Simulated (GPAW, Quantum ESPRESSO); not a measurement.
Consider Al (Aluminum, Fm-3m).

```cif
data_structure
_symmetry_space_group_name_H-M 'P 1'
_symmetry_Int_Tables_number 1
_cell_length_a 2.8635
_cell_length_b 2.8635
_cell_length_c 2.8635
_cell_angle_alpha 60.000
_cell_angle_beta 60.000
_cell_angle_gamma 60.000
_cell_volume 16.60
loop_
_atom_site_label
_atom_site_type_symbol
_atom_site_fract_x
_atom_site_fract_y
_atom_site_fract_z
_atom_site_occupancy
Al1 Al 0.00000 0.00000 0.00000 1
```

Absorber: atom 1, with 12 Al at 2.86 Å (cuboctahedral, site symmetry m-3m). Method: Quantum ESPRESSO XSpectra, LDA, excited-electron core hole (neutral cell), 8-atom cell with 5.7 Å between holes, 6×6×6 k points, dipole transitions, Lorentzian half width 0.3 eV up to 4 eV, rising linearly to 2.5 eV at 25 eV.

Q: What does the Al K edge look like?

Main maxima up to 24 eV above the zero (height): 1.3 eV (0.89), 2.3 eV (1.09), 4.0 eV (1.57), 5.2 eV (1.37), 6.3 eV (1.28) and 12.2 eV (1.12). A K edge sees empty p states on the absorber. The total-energy difference is 1563.64 eV. One term is added: -13.88 eV, since the hole is spin-paired here and a spin-polarised one costs that much less in the free atom (computed apart). The photon energy is then 1549.76 eV. The tabulated edge of the element is 1559 eV. The functional leaves an error in such absolute values: in the free atom LDA prices this hole 7.2 eV below PBE (computed apart), and PBE is itself good to a few eV.

The Al K spectrum (energy from the energy zero of the input (xe0, at the border of filled and empty states); intensity scaled to a mean of 1 over the first 20 eV; the points at xe0, where the cut of filled states can leave a spike, are interpolated):

```csv
E (eV),intensity
-2.0,0.04
-1.4,0.06
-0.8,0.09
-0.2,0.22
0.4,0.60
1.0,0.84
1.6,0.86
2.2,1.09
2.8,0.91
3.4,1.26
4.0,1.56
4.6,1.27
5.2,1.37
5.8,1.25
6.4,1.26
7.0,1.03
7.6,0.99
8.2,1.00
8.8,0.97
9.4,0.98
10.0,1.03
10.6,1.03
11.2,1.05
11.8,1.11
12.4,1.12
13.0,1.08
13.6,1.02
14.2,0.99
14.8,0.98
15.4,0.95
16.0,0.91
16.6,0.87
17.2,0.84
17.8,0.81
18.4,0.78
19.0,0.75
19.6,0.73
20.2,0.70
20.8,0.67
21.4,0.63
22.0,0.60
22.6,0.57
23.2,0.54
23.8,0.52
24.4,0.51
25.0,0.50
25.6,0.50
26.2,0.51
26.8,0.54
27.4,0.57
28.0,0.62
28.6,0.68
29.2,0.76
29.8,0.84
30.4,0.92
31.0,0.99
31.6,1.05
```

The holes are only 5.7 Å apart, so the shape is probably not converged with cell size; no larger cell was run here. The structure is a published determination, not relaxed.

Measured cost of the runs behind these results (LDA, Al, cutoff 40 Ry), on shared hosts:

| program | run | atoms | k-mesh | core hole | hardware | wall time |
| --- | --- | --- | --- | --- | --- | --- |
| Quantum ESPRESSO's pw.x | SCF | 1 | 11×11×11 | – | 4 MPI ranks of Arm Neoverse V2 | 1.2 s |
| Quantum ESPRESSO's pw.x | SCF | 8 | 6×6×6 | XCH | 4 MPI ranks of Arm Neoverse V2 | 5.4 s |
| Quantum ESPRESSO's xspectra.x | a stored spectrum broadened anew | 8 | 6×6×6 | XCH | 1 thread of Arm Neoverse V2 | 2.5 s |

Each time is that of one step. Some steps read the files of earlier runs, which need not all be listed here.

[Banner, clock and machine lines of the logs are left out without a mark of their own.]

[Logs are printed without paths, hosts, clocks, repeated set-up lines and the standing remarks that a program may print on its own settings, such as how far it seeks lower states.]

[Hosts, paths, dates, database ids (printed as entryN), source tags and the programs' standing remarks are cut or masked in the printed files.]

[Lists of maxima count a maximum above −3 eV only where it reaches 4 % of the highest in the window and stands out from its surroundings by 2 % of it (1.5 % where it reaches 55 %); shoulders and weaker maxima are passed over, and of the rest the first, up to two pre-edge ones and the few strongest are named.]

[This study's Quantum ESPRESSO runs used version 7.5.]
